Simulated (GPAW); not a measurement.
# SiC (Moissanite 3C): converging an optical spectrum

Aim: the local-field cutoff that the static response and the spectrum of SiC (Moissanite 3C) need.

Program: GPAW 26.7.0. Level of theory: DFT, PBE, plane-wave PAW (GPAW data sets), scalar-relativistic, RPA, optical limit. Results are calculated unless marked as measured.

## (1) The starting structure

Symmetry: F-43m, No. 216, cubic system. Conventional cell: a = 4.358 Å, b = 4.358 Å, c = 4.358 Å, α = 90.00°, β = 90.00°, γ = 90.00°. Nearest to Si lie 4 C at 1.89 Å. C has 4 Si at 1.89 Å nearest. Farther neighbours are not listed.

## (2) Ground state

First the ground state: is it a metal or has it a gap?

Contents of gs.py:

```python
from ase import Atoms
from ase.dft.bandgap import bandgap
from gpaw import GPAW, PW, FermiDirac

atoms = Atoms(['Si', 'C'],
              cell=[[0.000000000000, 2.179000000000, 2.179000000000],
                    [2.179000000000, 0.000000000000, 2.179000000000],
                    [2.179000000000, 2.179000000000, 0.000000000000]],
              scaled_positions=[[0.000000000000, 0.000000000000, 0.000000000000],
                                [0.750000000000, 0.750000000000, 0.750000000000]],
              pbc=[True, True, True])
atoms.calc = GPAW(mode=PW(550), xc='PBE', kpts={'size': (9, 9, 9), 'gamma': True},
                  occupations=FermiDirac(0.05), maxiter=150, txt='gs.txt')
print('energy (eV)', atoms.get_potential_energy())
print('Fermi level (eV)', atoms.calc.get_fermi_level())
print('valence electrons', atoms.calc.get_number_of_electrons())
print('gap (eV)', bandgap(atoms.calc, output=None)[0])
print('direct gap (eV)', bandgap(atoms.calc, direct=True, output=None)[0])
atoms.calc.write('gs.gpw')
```

On the command line:

```console
$ OMP_NUM_THREADS=1 python gs.py
```

Numbers of over 12 decimals in the logs are rounded to 6 here.

The program printed:

```text
__  _  _
 | _ |_)|_||  |
 |__||  | ||/\| - 26.7.0

Versions:
  Python: 3.12.14
  ASE:    3.29.0
  Numpy:  2.5.5
  Scipy:  1.18.1
  Libxc:  7.0.0

Input parameters:
  mode=PW(ecut=550.0),
  kpts=MonkhorstPack(size=(9, 9, 9), gamma=True),
  maxiter=150,
  occupations=Occupations(name='fermi-dirac', width=0.05, fixmagmom=False),
  xc=XC(name='PBE')

Diagonalizing LCAO Hamiltonian
Converting LCAO to pw mode

[...]
|          6 |        15.550 |     0.000 |
|          7 |        15.550 |     0.000 |

Gap: 1.496 eV
Transition (v -> c):
  (s=0, k=0, n=3, [0.00, 0.00, 0.00]) -> (s=0, k=30, n=4, [0.44, 0.44, 0.00])
Direct/indirect transitions are different
Direct gap: 4.622 eV
Transition at: (s=0, k=30, n=3, [0.44, 0.44, 0.00])

--- standard output ---
energy (eV) -14.970628
Fermi level (eV) 8.993442
valence electrons 8.0
gap (eV) 1.495812
direct gap (eV) 4.622340
[key lines of the parts left out:]
Converged in 8 steps
Free energy:     -14.970628
dipole moment: (-8.048186, -8.048186, -8.048186)  # |e|*Ang
```

It took 5.4 s on 1 thread of Arm Neoverse V1, shared host; peak memory 0.12 GiB.

There is a gap, 1.50 eV on this mesh (points off the mesh can give less), so no carriers' term is needed.

## (3) Bands for the response

At the fixed density, many empty bands are solved on the mesh of the response, since the spectrum sums over them.

Contents of nscf.py:

```python
from ase.dft.bandgap import bandgap
from gpaw import GPAW, FermiDirac

calc = GPAW('gs.gpw').fixed_density(kpts={'size': (16, 16, 16), 'gamma': True}, nbands=25, convergence={'bands': 19},
                                    occupations=FermiDirac(0.001), txt='nscf.txt')
print('gap (eV)', bandgap(calc, output=None)[0])
print('direct gap (eV)', bandgap(calc, direct=True, output=None)[0])
print('top band over the Fermi level (eV)', min(calc.get_eigenvalues(kpt=k)[18] for k in range(len(calc.get_ibz_k_points()))) - calc.get_fermi_level())
calc.write('full.gpw', mode='all')
```

On the command line:

```console
$ OMP_NUM_THREADS=1 python nscf.py
```

The program printed:

```text
Diagonalizing LCAO Hamiltonian
Converting LCAO to pw mode
convergence criteria:
- Maximum integral of absolute [eigenst]ate change: 4e-08 eV^2 / valence electron
maximum number of iterations: 150

SCF iterations
|iter     |      energy | eigst |  dens |
|iter:   1||             | +3.18 |       |
|iter:   2||             | +1.41 |       |
|iter:   3||             | -1.00 |       |
|iter:   4||             | -2.69 |       |
|iter:   5||             | -4.69 |       |
|iter:   6||             | -6.19 |       |
|iter:   7||             | -7.47c|       |
SCF steps: 7
  __  _  _
 | _ |_)|_||  |
 |__||  | ||/\| - 26.7.0

Versions:
  Python: 3.12.14
  ASE:    3.29.0
  Numpy:  2.5.5
  Scipy:  1.18.1
  Libxc:  7.0.0

Input parameters:
  mode=PW(ecut=550.0),
  convergence={'bands': 19},
  gpts=array([18, 18, 18]),
  kpts=MonkhorstPack(size=(16, 16, 16), gamma=True),
  maxiter=150,
  nbands=25,
  occupations=Occupations(name='fermi-dirac', width=0.001, fixmagmom=False),
  parallel={},
  xc=XC(name='PBE')

--- standard output ---
gap (eV) 1.350157
direct gap (eV) 4.542540
top band over the Fermi level (eV) 32.398518
```

Wall time 39 s (1 thread); peak memory 0.18 GiB.

## (4) Dielectric function, RPA

Local fields let the induced charge screen the field inside the cell, which as a rule lowers ε, most along directions where the density is uneven.

Contents of df.py:

```python
from gpaw.response.df import DielectricFunction

df = DielectricFunction('full.gpw', frequencies={'type': 'nonlinear', 'domega0': 0.03, 'omega2': 8},
                        ecut=70,
                        eta=0.12,
                        nbands=19,
                        txt='df.txt')
for direction in ['x']:
    df.get_dielectric_function(xc='RPA', direction=direction, filename=f'df_{direction}.csv')
```

On the command line:

```console
$ OMP_NUM_THREADS=1 python df.py
```

The program printed:

```text
Using integrator: PointIntegrator
NonLinearFrequencyDescriptor(from 0.000 to 58.017 eV, 484 points)
Nonperiodic BCs:  [False False False]
Using integrator: PointIntegrator
NonLinearFrequencyDescriptor(from 0.000 to 58.017 eV, 484 points)
Nonperiodic BCs:  [False False False]

Calculating chi0 body with:
    Ground state adapter containing:
    Number of spins: 1
    Number of kpoints: 4096
    Number of irreducible kpoints: 145
    Number of completely occupied states: 4
    Number of partially occupied states: 4

    Linear response parametrization:
    q_c: [0.0, 0.0, 0.0]
[...]
Calculating chi0 optical extensions with:
    Ground state adapter containing:
    Number of spins: 1
    Number of kpoints: 4096
    Number of irreducible kpoints: 145
    Number of completely occupied states: 4
    Number of partially occupied states: 4

    Linear response parametrization:
    Number of frequency points: 484
    Planewave cutoff: 70.0
    Number of bands: 19
    Number of planewaves: 27
    Broadening (eta): 0.12
Integrating chi0 head and wings.

Symmetries of q_c:
    Direct symmetries (Uq -> q): 24
    Indirect symmetries (TUq -> q): 24
In total 48 allowed symmetries.

145 groups of equivalent kpoints. 96.4599609375% reduction.

Integral kind: spectral function wings
```

Run time: 6.3 s. Hardware: 1 thread; peak memory 0.21 GiB.

The Im ε, E ∥ x has structure finer than the step of the table below, so its rows give means over 0.25 eV, whole bins alone (the curve runs from 0 to 14.0 eV). Peaks (eV: height): 6.930: 21.0, 8.269: 13.7.

Values under the direct gap are tails of Lorentzian lines. Table of Im ε, E ∥ x by photon energy; means over each step:

photon energy (eV), Im ε, E ∥ x and a bar:
```
     0.25        0.0 
     0.50        0.0 
     0.75        0.0 
     1.00        0.0 
     1.25        0.0 
     1.50        0.0 
     1.75        0.1 
     2.00        0.1 
     2.25        0.1 
     2.50        0.1 
     2.75        0.1 
     3.00        0.1 
     3.25        0.1 
     3.50        0.2 
     3.75        0.2 
     4.00        0.3 
     4.25        0.5 #
     4.50        1.0 #
     4.75        1.9 ###
     5.00        2.6 ####
     5.25        4.1 ######
     5.50        5.4 ########
     5.75        6.8 ##########
     6.00        8.8 #############
     6.25       10.4 ################
     6.50       15.7 ########################
     6.75       19.5 ##############################
     7.00       19.6 ##############################
     7.25       12.0 ##################
     7.50        9.7 ###############
     7.75       10.5 ################
     8.00       10.1 ###############
     8.25       13.0 ####################
     8.50       10.9 #################
     8.75        9.2 ##############
     9.00        9.2 ##############
     9.25        8.3 #############
     9.50        7.9 ############
     9.75        6.9 ##########
    10.00        6.3 ##########
    10.25        6.0 #########
    10.50        4.6 #######
    10.75        3.8 ######
    11.00        3.2 #####
    11.25        3.0 #####
    11.50        3.6 ######
    11.75        3.8 ######
    12.00        3.4 #####
    12.25        2.5 ####
    12.50        2.3 ###
    12.75        2.3 ###
    13.00        2.0 ###
    13.25        1.9 ###
    13.50        1.9 ###
    13.75        1.8 ###
```

## (5) Local-field cutoff

This series holds local fields. The dielectric matrix grows with this cutoff, and its cost grows faster.

df.py: that of step 4 with these lines changed.

```diff
@@ -3,3 +3,3 @@
 df = DielectricFunction('full.gpw', frequencies={'type': 'nonlinear', 'domega0': 0.03, 'omega2': 8},
-                        ecut=70,
+                        ecut=20,
                         eta=0.12,
```

The other runs of the series differ from it in this setting alone.

| local-field cutoff | electronic dielectric constant ε∞, mean over x, y and z (by symmetry where fewer were run) | against the last (%) | main peak (eV) | curve against the last (%) | time | memory (GiB) |
| --- | --- | --- | --- | --- | --- | --- |
| 20 eV | 7.109 | +9.52 | 6.88 | 14.1 | 45 s | 0.2 |
| 35 eV | 6.719 | +3.51 | 6.88 | 6.2 | 45 s | 0.2 |
| 50 eV | 6.719 | +3.51 | 6.88 | 6.2 | 45 s | 0.2 |
| 70 eV | 6.63 | +2.14 | 6.91 | 3.5 | 45 s | 0.21 |
| 90 eV | 6.544 | +0.81 | 6.93 | 1.4 | 46 s | 0.25 |
| 110 eV | 6.507 | +0.24 | 6.94 | 0.4 | 46 s | 0.27 |
| 140 eV | 6.504 | +0.20 | 6.94 | 0.3 | 46 s | 0.29 |
| 180 eV | 6.494 | +0.04 | 6.94 | 0.1 | 49 s | 0.48 |
| 230 eV | 6.491 | +0.00 | 6.94 | 0.0 | 55 s | 0.82 |

The curve's departure is the area between Im ε of a run and of the last, over the area under the last, as far as both reach. Times are for 1 thread of Arm Neoverse V1, shared host, the bands' step included.

The Im ε has structure finer than the step of the table below, so its rows give means over 0.5 eV, whole bins alone (the curve runs from 0 to 14.0 eV). Peaks (eV: height): 20 eV 6.87: 22.7, 8.27: 16.1; 90 eV 6.93: 20.4, 8.27: 13.6; 230 eV 6.93: 20.0, 8.27: 13.4.

The runs together. Table of Im ε by photon energy; means over each step:

| photon energy (eV) | 20 eV | 90 eV | 230 eV |
| --- | --- | --- | --- |
| 0.5 | 0.0141 | 0.0123 | 0.0121 |
| 1.0 | 0.0292 | 0.0254 | 0.0250 |
| 1.5 | 0.0466 | 0.0404 | 0.0398 |
| 2.0 | 0.0680 | 0.0588 | 0.0579 |
| 2.5 | 0.0963 | 0.0830 | 0.0818 |
| 3.0 | 0.137 | 0.118 | 0.116 |
| 3.5 | 0.205 | 0.175 | 0.173 |
| 4.0 | 0.353 | 0.299 | 0.295 |
| 4.5 | 1.20 | 1.01 | 0.996 |
| 5.0 | 3.24 | 2.66 | 2.63 |
| 5.5 | 6.39 | 5.22 | 5.15 |
| 6.0 | 10.3 | 8.28 | 8.12 |
| 6.5 | 17.8 | 14.5 | 14.0 |
| 7.0 | 19.4 | 17.9 | 17.6 |
| 7.5 | 10.9 | 9.87 | 9.74 |
| 8.0 | 12.7 | 10.7 | 10.6 |
| 8.5 | 12.3 | 11.1 | 11.1 |
| 9.0 | 9.85 | 9.10 | 9.10 |
| 9.5 | 7.96 | 7.87 | 7.90 |
| 10.0 | 6.16 | 6.39 | 6.43 |
| 10.5 | 4.30 | 4.80 | 4.86 |
| 11.0 | 3.04 | 3.28 | 3.31 |
| 11.5 | 3.49 | 3.53 | 3.54 |
| 12.0 | 2.99 | 3.38 | 3.45 |
| 12.5 | 2.11 | 2.35 | 2.37 |
| 13.0 | 1.82 | 2.05 | 2.07 |
| 13.5 | 1.72 | 1.91 | 1.94 |

From 90 eV on, the result stays within 1 % of the last run, at 83 % of its time. The whole curve is within 5 % from 70 eV on. The first run holds no local fields at all, since the cutoff lies under the shortest reciprocal vector.

## (6) Summary of results

```json
{
  "local-field cutoff": "90 eV (6.544, 46 s)"
}
```

**Reading.** Settings that hold the static response within 1 %: local-field cutoff: 90 eV. The cheapest run is off by 9.5 %. For the whole curve within 5 %: local-field cutoff: 70 eV. The other settings weren't varied here. Convergence concerns the numerics only. Excitons and phonon-assisted transitions are missing; PBE gaps are as a rule too small, which pulls the onset down and ε∞ up. The sum runs over mesh points, so small or evenly spaced maxima can still be ripples of the mesh.

[Machine, clock and banner lines and Python warnings are left out of the logs.]

[Logs are printed without paths, hosts, clocks, repeated set-up lines and the standing remarks that a program may print on its own settings, such as how far it seeks lower states.]

[Hosts, paths, dates, database ids (printed as entryN), source tags and the programs' standing remarks are cut or masked in the printed files.]
